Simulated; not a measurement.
Records of electronic-structure calculations.

## Lattice dynamics of YTe (Fm-3m)

The structure is cubic, space group Fm-3m (No. 225). Conventional cell: a = 6.079 Å, b = 6.079 Å, c = 6.079 Å, α = 90.00°, β = 90.00°, γ = 90.00°. Nearest to Y lie 6 Te at 3.04 Å. Nearest to Te lie 6 Y at 3.04 Å. Farther neighbours and most contacts between anions are not listed.

```xyz
2
Lattice="0.0000 3.0396 3.0396 3.0396 0.0000 3.0396 3.0396 3.0396 0.0000" Properties=species:S:1:pos:R:3 pbc="T T T"
Y     3.0396    3.0396    3.0396
Te    0.0000    0.0000    0.0000
```

* method: DFT PBEsol, scalar-relativistic, plane waves, PAW; PAW set soft_1
* program: unnamed code
* settings of one run: cutoff 420 eV, 12×12×12 k-mesh, 4×4×4 q-mesh, Methfessel-Paxton occupations, smearing width 0.2 eV, PAW set soft 1
* cost: 4 runs, 6.7 min in all on 4 threads of Arm Neoverse V1, shared host (the runs of this entry)
* notes: The database entry behind the starting cell differs from later determinations by our own check (0.1 to 0.3 % short, probably kX units). The program’s warnings: eigensolver not converged and vibrations at or below zero. With no gap, or one that is small against the smearing, the frequencies hang on the k mesh and the smearing, most of all near Kohn anomalies. The phonon runs are without spin polarisation, although the cell has an odd electron count. Spin-orbit coupling is left out, which can matter for the heavy elements here. The PAW files were made for PBE and serve the other functionals too. A phonon run warned that its eigensolver left some bands unconverged in a pass. These are harmonic frequencies at zero temperature: anharmonic shifts, linewidths and thermal expansion are left out.
* space group after relaxation (within 0.01 Å): Fm-3m
* volume per atom: 28.1 Å³
* electronic character: no gap on this mesh
* highest optical mode at the zone centre (no LO-TO term): 177 cm⁻¹
* lowest optical zone-centre mode: 177 cm⁻¹
* lowest mode on the q mesh (acoustic modes at Γ apart): -21.1 cm⁻¹
* highest frequency on the path or at a solved wavevector: 178 cm⁻¹
* imaginary modes on the 4×4×4 q mesh: yes

Modes are clearly imaginary (beyond 10i cm⁻¹) at 1 of the 8 irreducible wavevectors, most at q = (0, -0.5, -0.5) (21.1i cm⁻¹), so this structure is not a minimum of the energy. The optical modes at Γ form one degenerate level at 177 cm⁻¹.

[Logs are printed without paths, hosts, clocks, repeated set-up lines and the standing remarks that a program may print on its own settings, such as how far it seeks lower states.]

[Hosts, paths, dates, database ids (printed as entryN), source tags and the programs' standing remarks are cut or masked in the printed files.]
